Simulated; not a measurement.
**MnH2O2: parallel and opposed starts**

Wanted: the moments of MnH2O2 and the energy of each order that was tried.

Method: LDA with U = 4 eV on Mn d; plane-wave spin-polarised DFT, collinear, default PAW files, self-consistent single point.

This is a report of a sequence of runs, with most program output left out.

**1. The structure**

Symmetry: P1, No. 1, triclinic system. The conventional cell has a = 3.370 Å, b = 3.375 Å, c = 5.005 Å, α = 82.38°, β = 87.95°, γ = 60.09°. Nearest to Mn lie 6 O at 2.20 to 2.27 Å. Nearest to H lie 1 O at 0.98 Å. Nearest to H lie 1 O at 0.97 Å. O has 1 H at 0.98 Å and 3 Mn at 2.21 to 2.24 Å nearest. Nearest to O lie 2 H at 0.97 to 2.24 Å and 3 Mn at 2.20 to 2.27 Å. Farther neighbours and most contacts between anions are not listed.

**2. Order 1, typed as ferro +**

The first start has every moment pointing the same way.

input.yaml

```yaml
crystal:
  lattice:
    - [3.370109, 0.0, 0.0]
    - [1.682788, 2.925452, 0.0]
    - [0.179454, 0.662222, 4.957896]
  atoms:
    - { symbol: Mn, position: [0.948424, 0.005859, 0.0231], spin: 4.5 }
    - { symbol: H, position: [0.56977, 0.581334, 0.431005] }
    - { symbol: H, position: [0.155051, 0.449318, 0.615968] }
    - { symbol: O, position: [0.62473, 0.620003, 0.239209] }
    - { symbol: O, position: [0.263386, 0.406008, 0.801112] }
magnetization:
  spin_polarized: true
kpoints:
  mp_grid: { grid: [8, 8, 6] }
hamiltonian:
  xc: lda
  hubbard:
    sites: [{ species: Mn, l: d, u_eff: 4.0 }]
    projectors: ortho-atomic
scf:
  occupations: { method: fermi_dirac, width: 0.1 }
checkpoint:
  write: ground.run
  compress: false
  write_wavefunctions: false
  write_every: 100000
output:
  write_density: true
  write_potential: true
  elf: true
  volumetric_format: npy
```

The run is started by

```sh
$ dft run input.yaml --threads 4 --pin off --max-ram 8192MiB --backend cpu --events-out ev --progress --plain --runs-dir out
```

It took 18 s on 4 threads of Arm Neoverse V1, shared host; peak memory 0.72 GiB.

Site moment by atom:

```
atom  site moment (μB)
 Mn1              4.26
  H2              0.00
  H3              0.00
  O4              0.03
  O5              0.03
```

The run ends ferromagnetic, with moments up to 4.26 μB.

Spin density in the ac plane at fractional y = 0.406, with atoms of H and O within 0.2 Å of it.

Values in e/Å³, 20 rows by 14 columns, each cell a mean:
```
0.01 0.00 0.00 0.00 0.00 0.00 0.01 0.02 0.03 0.05 0.07 0.07 0.05 0.03
0.01 0.01 0.02 0.03 0.02 0.01 0.00 0.01 0.02 0.04 0.05 0.05 0.04 0.02
0.01 0.01 0.05 0.08 0.07 0.04 0.01 0.01 0.01 0.03 0.03 0.03 0.03 0.02
0.01 0.02 0.07 0.10 0.10 0.07 0.02 0.01 0.01 0.01 0.02 0.02 0.01 0.01
0.00 0.01 0.03 0.04 0.06 0.06 0.02 0.01 0.00 0.01 0.01 0.01 0.01 0.01
0.00 0.01 0.01 0.01 0.02 0.02 0.01 0.00 0.00 0.00 0.01 0.01 0.00 0.00
0.00 0.01 0.01 0.01 0.01 0.01 0.01 0.00 0.00 0.00 0.00 0.00 0.00 0.00
0.00 0.01 0.01 0.01 0.01 0.00 0.00 0.00 0.00 0.00 0.00 0.00 0.00 0.00
0.00 0.01 0.01 0.01 0.00 0.00 0.00 0.00 0.00 0.00 0.00 0.00 0.00 0.00
0.00 0.00 0.00 0.00 0.00 0.00 0.00 0.00 0.00 0.00 0.00 0.00 0.00 0.00
0.00 0.00 0.00 0.00 0.00 0.00 0.00 0.00 0.00 0.00 0.00 0.00 0.00 0.00
0.00 0.00 0.00 0.00 0.00 0.00 0.00 0.00 0.00 0.00 0.00 0.00 0.00 0.00
0.00 0.00 0.00 0.00 0.00 0.00 0.00 0.00 0.00 0.01 0.01 0.01 0.00 0.00
0.00 0.00 0.00 0.00 0.00 0.00 0.00 0.00 0.01 0.01 0.01 0.01 0.01 0.00
0.00 0.00 0.00 0.00 0.00 0.00 0.00 0.00 0.01 0.01 0.01 0.01 0.01 0.00
0.00 0.00 0.00 0.00 0.00 0.00 0.00 0.00 0.00 0.01 0.01 0.01 0.01 0.00
0.01 0.01 0.01 0.01 0.01 0.01 0.01 0.01 0.01 0.01 0.01 0.01 0.01 0.01
0.01 0.01 0.01 0.01 0.01 0.01 0.01 0.01 0.02 0.02 0.02 0.02 0.02 0.02
0.02 0.01 0.01 0.01 0.01 0.01 0.01 0.02 0.03 0.04 0.05 0.05 0.04 0.03
0.02 0.01 0.00 0.00 0.00 0.01 0.01 0.02 0.04 0.06 0.07 0.07 0.05 0.04
```
Columns run along a (3.4 Å), rows up along c (5.0 Å). Atoms in or near the plane, at fractional coordinates: H at (0.16, 0.62), O at (0.26, 0.80).

Valence density in the ac plane at fractional y = 0.406, with atoms of H and O within 0.2 Å of it. It is the smooth field of the valence electrons, not physical close to the nuclei.

Ten steps, logarithmic in the rise over the least value, from '_' (0.0 e/Å³) to '@' (7.2 e/Å³), each cell a mean:
```
::--==++++++====--::::..::::::::::
--==**########++==--::........::::
==++##%%@@@@%%##++--::..........::
==**%%@@@@@@@@%%**==::..........::
==++##%%@@@@@@##++==::..______..::
--++**%%%%%%##**==--::..______..::
--==**####**++==--::..__________..
::--++****++==--::....__________..
..::--====--::::..........________
....::::::..........::::::....____
________________..::--------::....
..____________....::--======--::..
..____________..::--==++++++==--::
::..__________..::--++++****++==--
::..__________..::==++********++--
::..__________..::--++++****++==--
::..__________..::--====++++====--
....__________....::----====----::
....................::::----::::..
..::::::--::::::......::::::::::..
```
Columns run along a (3.4 Å), rows up along c (5.0 Å). Atoms in or near the plane, at fractional coordinates: H at (0.16, 0.62), O at (0.26, 0.80).

ELF in the ac plane at fractional y = 0.406, with atoms of H and O within 0.2 Å of it. It is the smooth field of the valence electrons, not physical close to the nuclei.

Ten even steps from '_' (0.02) to '@' (0.97), each cell a mean:
```
::++**######**++--..____________..
++##%%%%%%##%%##**--..__________::
**%%%%##****##%%%%**--..______..--
**%%%%++::--**%%%%##==..______..==
**####**====##%%%%##++::______..--
++##%%%%##########**==..______..--
++%%@@@@@@%%##**++--::__________::
++%%@@@@@@%%**==::..____________..
::**%%@@@@##==..______......______
__..==**++--..____..--==++--..____
________________..--**####**==::__
..______________::==**####**++==::
--..__________..--++**######**++==
==::__________::==++############**
++::________..::==**##%%%%%%%%%%##
==::__________::==**##%%%%%%%%##**
::..__________..--++**########**==
________________..::----====--::..
________..__________..........____
__..::------::..__________________
```
Columns run along a (3.4 Å), rows up along c (5.0 Å). Atoms in or near the plane, at fractional coordinates: H at (0.16, 0.62), O at (0.26, 0.80).

**3. Run 2 (antiferro q=(1/2,1/2,1/2) +−)**

Wavevectors q are in fractions of the reciprocal vectors of the first cell as typed.

Opposed moments come next.

The shells start from the occupation matrices of the lowest run so far, in the hope that the orders share one orbital state.

The cell is doubled to 10 atoms to hold this order.

input.yaml

```yaml
crystal:
  lattice:
    - [6.740218, 0.0, 0.0]
    - [5.052897, 2.925452, 0.0]
    - [3.549563, 0.662222, 4.957896]
  atoms:
    - { symbol: Mn, position: [0.4597325, 0.005859, 0.0231], spin: 4.5 }
    - { symbol: Mn, position: [0.9597325, 0.005859, 0.0231], spin: -4.5 }
    - { symbol: H, position: [0.7787155, 0.581334, 0.431005] }
    - { symbol: H, position: [0.2787155, 0.581334, 0.431005] }
    - { symbol: H, position: [0.5448825, 0.449318, 0.615968] }
    - { symbol: H, position: [0.0448825, 0.449318, 0.615968] }
    - { symbol: O, position: [0.882759, 0.620003, 0.239209] }
    - { symbol: O, position: [0.382759, 0.620003, 0.239209] }
    - { symbol: O, position: [0.528133, 0.406008, 0.801112] }
    - { symbol: O, position: [0.028133, 0.406008, 0.801112] }
magnetization:
  spin_polarized: true
kpoints:
  mp_grid: { grid: [7, 8, 5] }
hamiltonian:
  xc: lda
  hubbard:
    occupation_matrices:
      a0_more:
        matrix:
          - [0.9972, -0.0001, -0.0003, -0.0003, -0.0002]
          - [-0.0001, 0.9966, 0.0001, 0.0001, -0.0018]
          - [-0.0003, 0.0001, 0.9964, -0.0018, 0.0001]
          - [-0.0003, 0.0001, -0.0018, 0.9961, 0.0]
          - [-0.0002, -0.0018, 0.0001, 0.0, 0.9958]
      a0_less:
        matrix:
          - [0.0135, -0.0003, -0.0008, 0.0, -0.0006]
          - [-0.0003, 0.0624, -0.0009, -0.0001, 0.0321]
          - [-0.0008, -0.0009, 0.0685, 0.0351, 0.0]
          - [0.0, -0.0001, 0.0351, 0.0512, -0.0001]
          - [-0.0006, 0.0321, 0.0, -0.0001, 0.0504]
    sites:
      - { site: 0, l: d, u_eff: 4.0, starting_ns: [{ spin: up, occupation_matrix: a0_more }, { spin: down, occupation_matrix: a0_less }] }
      - { site: 1, l: d, u_eff: 4.0, starting_ns: [{ spin: up, occupation_matrix: a0_less }, { spin: down, occupation_matrix: a0_more }] }
    projectors: ortho-atomic
scf:
  occupations: { method: fermi_dirac, width: 0.1 }
  lower_state_search: "off"
checkpoint:
  write: ground.run
  compress: false
  write_wavefunctions: false
  write_every: 100000
```

Wall time 22 s (4 threads); peak memory 1 GiB.

Site moment by atom:

```
atom  site moment (μB)
 Mn1              4.26
 Mn2             -4.26
  H3              0.00
  H4              0.00
  H5              0.00
  H6              0.00
  O7              0.01
  O8             -0.01
  O9             -0.01
 O10              0.01
```

The run ends antiferromagnetic, with moments up to 4.26 μB, 0.332 meV an atom below the first run in free energy.

**4. Run 3 (antiferro q=(0,1/2,0) +−)**

A self-consistent run from these starting moments shows which magnetic state they lead to.

To compare like with like, the orbital state of the lowest run so far is carried over.

The cell is doubled to 10 atoms to hold this order.

This run holds the same structure in another cell (a 6.740 → 3.370 Å, b 5.839 → 6.750 Å, c 6.133 → 5.005 Å, α 56.3 → 82.4°, β 54.6 → 87.9°, γ 30.1 → 60.1°).

input.yaml

```yaml
crystal:
  lattice:
    - [3.370109, 0.0, 0.0]
    - [3.365576, 5.850904, 0.0]
    - [0.179454, 0.662222, 4.957896]
  atoms:
    - { symbol: Mn, position: [0.948424, 0.0029295, 0.0231], spin: 4.5 }
    - { symbol: Mn, position: [0.948424, 0.5029295, 0.0231], spin: -4.5 }
    - { symbol: H, position: [0.56977, 0.290667, 0.431005] }
    - { symbol: H, position: [0.56977, 0.790667, 0.431005] }
    - { symbol: H, position: [0.155051, 0.224659, 0.615968] }
    - { symbol: H, position: [0.155051, 0.724659, 0.615968] }
    - { symbol: O, position: [0.62473, 0.3100015, 0.239209] }
    - { symbol: O, position: [0.62473, 0.8100015, 0.239209] }
    - { symbol: O, position: [0.263386, 0.203004, 0.801112] }
    - { symbol: O, position: [0.263386, 0.703004, 0.801112] }
magnetization:
  spin_polarized: true
kpoints:
  mp_grid: { grid: [8, 4, 6] }
hamiltonian:
  xc: lda
  hubbard:
    occupation_matrices:
      a0_more:
        matrix:
          - [0.9969, -0.0003, -0.0004, -0.0003, -0.0002]
          - [-0.0003, 0.9965, 0.0002, 0.0001, -0.0018]
          - [-0.0004, 0.0002, 0.9961, -0.0018, 0.0001]
          - [-0.0003, 0.0001, -0.0018, 0.9962, 0.0]
          - [-0.0002, -0.0018, 0.0001, 0.0, 0.9958]
      a0_less:
        matrix:
          - [0.0141, 0.0002, -0.0004, 0.0, -0.0004]
          - [0.0002, 0.0629, -0.0016, -0.0001, 0.0318]
          - [-0.0004, -0.0016, 0.07, 0.0347, 0.0]
          - [0.0, -0.0001, 0.0347, 0.0512, 0.0]
          - [-0.0004, 0.0318, 0.0, 0.0, 0.0503]
    sites:
      - { site: 0, l: d, u_eff: 4.0, starting_ns: [{ spin: up, occupation_matrix: a0_more }, { spin: down, occupation_matrix: a0_less }] }
      - { site: 1, l: d, u_eff: 4.0, starting_ns: [{ spin: up, occupation_matrix: a0_less }, { spin: down, occupation_matrix: a0_more }] }
    projectors: ortho-atomic
scf:
  occupations: { method: fermi_dirac, width: 0.1 }
  lower_state_search: "off"
checkpoint:
  write: ground.run
  compress: false
  write_wavefunctions: false
  write_every: 100000
```

Wall time 15 s (4 threads); peak memory 0.83 GiB; 60 s of CPU time.

Site moment by atom:

```
atom  site moment (μB)
 Mn1              4.26
 Mn2             -4.26
  H3              0.00
  H4              0.00
  H5              0.00
  H6              0.00
  O7             -0.01
  O8              0.01
  O9              0.01
 O10             -0.01
```

The run ends antiferromagnetic, with moments up to 4.26 μB, 0.158 meV an atom below the first run in free energy.

**5. Order 4, typed as antiferro q=(0,0,1/2) +−**

The density is converged from the given moments; the state reached depends on that start.

To compare like with like, the orbital state of the lowest run so far is carried over.

This order needs a doubled cell of 10 atoms.

This run holds the same structure in another cell (b 6.750 → 3.375 Å, c 5.005 → 10.010 Å).

input.yaml, the sections that differ from step 4:

```yaml
crystal:
  lattice:
    - [3.370109, 0.0, 0.0]
    - [1.682788, 2.925452, 0.0]
    - [0.358908, 1.324444, 9.915792]
  atoms:
    - { symbol: Mn, position: [0.948424, 0.005859, 0.01155], spin: 4.5 }
    - { symbol: Mn, position: [0.948424, 0.005859, 0.51155], spin: -4.5 }
    - { symbol: H, position: [0.56977, 0.581334, 0.2155025] }
    - { symbol: H, position: [0.56977, 0.581334, 0.7155025] }
    - { symbol: H, position: [0.155051, 0.449318, 0.307984] }
    - { symbol: H, position: [0.155051, 0.449318, 0.807984] }
    - { symbol: O, position: [0.62473, 0.620003, 0.1196045] }
    - { symbol: O, position: [0.62473, 0.620003, 0.6196045] }
    - { symbol: O, position: [0.263386, 0.406008, 0.400556] }
    - { symbol: O, position: [0.263386, 0.406008, 0.900556] }
kpoints:
  mp_grid: { grid: [8, 8, 3] }
# magnetization, hamiltonian, scf, checkpoint: as in step 4
```

Elapsed: 14 s, on 4 threads; peak memory 0.82 GiB; 53 s of CPU time.

The run ends antiferromagnetic, with moments up to 4.26 μB, 0.152 meV an atom below the first run in free energy.

**6. Order 5, typed as antiferro q=(1/2,0,1/2) +−**

The shells start from the occupation matrices of the lowest run so far, in the hope that the orders share one orbital state.

The cell is doubled to 10 atoms to hold this order.

This run holds the same structure in another cell (a 3.370 → 6.740 Å, c 10.010 → 6.133 Å, α 82.4 → 67.5°, β 87.9 → 54.6°).

input.yaml, the sections that differ from step 5:

```yaml
crystal:
  lattice:
    - [6.740218, 0.0, 0.0]
    - [1.682788, 2.925452, 0.0]
    - [3.549563, 0.662222, 4.957896]
  atoms:
    - { symbol: Mn, position: [0.462662, 0.005859, 0.0231], spin: 4.5 }
    - { symbol: Mn, position: [0.962662, 0.005859, 0.0231], spin: -4.5 }
    - { symbol: H, position: [0.0693825, 0.581334, 0.431005] }
    - { symbol: H, position: [0.5693825, 0.581334, 0.431005] }
    - { symbol: H, position: [0.7695415, 0.449318, 0.615968] }
    - { symbol: H, position: [0.2695415, 0.449318, 0.615968] }
    - { symbol: O, position: [0.1927605, 0.620003, 0.239209] }
    - { symbol: O, position: [0.6927605, 0.620003, 0.239209] }
    - { symbol: O, position: [0.731137, 0.406008, 0.801112] }
    - { symbol: O, position: [0.231137, 0.406008, 0.801112] }
kpoints:
  mp_grid: { grid: [5, 8, 5] }
# magnetization, hamiltonian, scf, checkpoint: as in step 5
```

Run time: 18 s. Hardware: 4 threads; peak memory 0.85 GiB.

The run ends antiferromagnetic, with moments up to 4.26 μB, 0.361 meV an atom below the first run in free energy.

**7. Start 6: antiferro q=(1/2,0,0) +−**

The shells start from the occupation matrices of the lowest run so far, in the hope that the orders share one orbital state.

This order needs a doubled cell of 10 atoms.

This run holds the same structure in another cell (c 6.133 → 5.005 Å, α 67.5 → 82.4°, β 54.6 → 87.9°).

input.yaml

```yaml
crystal:
  lattice:
    - [6.740218, 0.0, 0.0]
    - [1.682788, 2.925452, 0.0]
    - [0.179454, 0.662222, 4.957896]
  atoms:
    - { symbol: Mn, position: [0.474212, 0.005859, 0.0231], spin: 4.5 }
    - { symbol: Mn, position: [0.974212, 0.005859, 0.0231], spin: -4.5 }
    - { symbol: H, position: [0.284885, 0.581334, 0.431005] }
    - { symbol: H, position: [0.784885, 0.581334, 0.431005] }
    - { symbol: H, position: [0.0775255, 0.449318, 0.615968] }
    - { symbol: H, position: [0.5775255, 0.449318, 0.615968] }
    - { symbol: O, position: [0.312365, 0.620003, 0.239209] }
    - { symbol: O, position: [0.812365, 0.620003, 0.239209] }
    - { symbol: O, position: [0.131693, 0.406008, 0.801112] }
    - { symbol: O, position: [0.631693, 0.406008, 0.801112] }
magnetization:
  spin_polarized: true
kpoints:
  mp_grid: { grid: [4, 8, 6] }
hamiltonian:
  xc: lda
  hubbard:
    occupation_matrices:
      a0_more:
        matrix:
          - [0.9969, 0.0, -0.0004, -0.0003, -0.0002]
          - [0.0, 0.9965, 0.0, 0.0001, -0.0018]
          - [-0.0004, 0.0, 0.9961, -0.0018, 0.0001]
          - [-0.0003, 0.0001, -0.0018, 0.9962, 0.0001]
          - [-0.0002, -0.0018, 0.0001, 0.0001, 0.9958]
      a0_less:
        matrix:
          - [0.0141, -0.0007, -0.0004, 0.0, -0.0007]
          - [-0.0007, 0.0628, -0.0002, -0.0003, 0.0319]
          - [-0.0004, -0.0002, 0.0701, 0.0348, -0.0001]
          - [0.0, -0.0003, 0.0348, 0.0512, -0.0002]
          - [-0.0007, 0.0319, -0.0001, -0.0002, 0.0503]
    sites:
      - { site: 0, l: d, u_eff: 4.0, starting_ns: [{ spin: up, occupation_matrix: a0_more }, { spin: down, occupation_matrix: a0_less }] }
      - { site: 1, l: d, u_eff: 4.0, starting_ns: [{ spin: up, occupation_matrix: a0_less }, { spin: down, occupation_matrix: a0_more }] }
    projectors: ortho-atomic
scf:
  occupations: { method: fermi_dirac, width: 0.1 }
  lower_state_search: "off"
checkpoint:
  write: ground.run
  compress: false
  write_wavefunctions: false
  write_every: 100000
```

The job ended after 17 s (4 threads; peak memory 0.83 GiB; 65 s of CPU time).

The run ends antiferromagnetic, with moments up to 4.26 μB, 0.443 meV an atom below the first run in free energy.

**8. Start 7: antiferro q=(1/2,0,1/2) +−**

The same order again, its shells started from the orbital state of the lowest run.

input.yaml

```yaml
crystal:
  lattice:
    - [6.740218, 0.0, 0.0]
    - [1.682788, 2.925452, 0.0]
    - [3.549563, 0.662222, 4.957896]
  atoms:
    - { symbol: Mn, position: [0.462662, 0.005859, 0.0231], spin: 4.5 }
    - { symbol: Mn, position: [0.962662, 0.005859, 0.0231], spin: -4.5 }
    - { symbol: H, position: [0.0693825, 0.581334, 0.431005] }
    - { symbol: H, position: [0.5693825, 0.581334, 0.431005] }
    - { symbol: H, position: [0.7695415, 0.449318, 0.615968] }
    - { symbol: H, position: [0.2695415, 0.449318, 0.615968] }
    - { symbol: O, position: [0.1927605, 0.620003, 0.239209] }
    - { symbol: O, position: [0.6927605, 0.620003, 0.239209] }
    - { symbol: O, position: [0.731137, 0.406008, 0.801112] }
    - { symbol: O, position: [0.231137, 0.406008, 0.801112] }
magnetization:
  spin_polarized: true
kpoints:
  mp_grid: { grid: [5, 8, 5] }
hamiltonian:
  xc: lda
  hubbard:
    occupation_matrices:
      a0_more:
        matrix:
          - [0.9969, 0.0, -0.0004, -0.0003, -0.0002]
          - [0.0, 0.9965, 0.0, 0.0, -0.0018]
          - [-0.0004, 0.0, 0.9961, -0.0019, 0.0]
          - [-0.0003, 0.0, -0.0019, 0.9961, 0.0001]
          - [-0.0002, -0.0018, 0.0, 0.0001, 0.9958]
      a0_less:
        matrix:
          - [0.0142, -0.0008, -0.0004, 0.0, -0.0007]
          - [-0.0008, 0.0628, -0.0002, -0.0002, 0.0319]
          - [-0.0004, -0.0002, 0.0701, 0.0349, -0.0001]
          - [0.0, -0.0002, 0.0349, 0.0513, -0.0001]
          - [-0.0007, 0.0319, -0.0001, -0.0001, 0.0503]
    sites:
      - { site: 0, l: d, u_eff: 4.0, starting_ns: [{ spin: up, occupation_matrix: a0_more }, { spin: down, occupation_matrix: a0_less }] }
      - { site: 1, l: d, u_eff: 4.0, starting_ns: [{ spin: up, occupation_matrix: a0_less }, { spin: down, occupation_matrix: a0_more }] }
    projectors: ortho-atomic
scf:
  occupations: { method: fermi_dirac, width: 0.1 }
  lower_state_search: "off"
checkpoint:
  write: ground.run
  compress: false
  write_wavefunctions: false
  write_every: 100000
```

Run time: 18 s. Hardware: 4 threads; peak memory 0.85 GiB; 70 s of CPU time.

The run ends antiferromagnetic, with moments up to 4.26 μB, 0.361 meV an atom below the first run in free energy.

It ends on the same state as the earlier run of this order.

(Continued in part 2 of 2.)

[Logs and program files are shortened in this print: banners, set-up blocks, solver, clock and traceback lines can be left out without a mark of their own.]

[Logs are printed without paths, hosts, clocks, repeated set-up lines and the standing remarks that a program may print on its own settings, such as how far it seeks lower states.]

[Hosts, paths, dates, database ids (printed as entryN), source tags and the programs' standing remarks are cut or masked in the printed files.]

[Where a cell is said to come from a database of computed structures, the database is the Materials Project.]
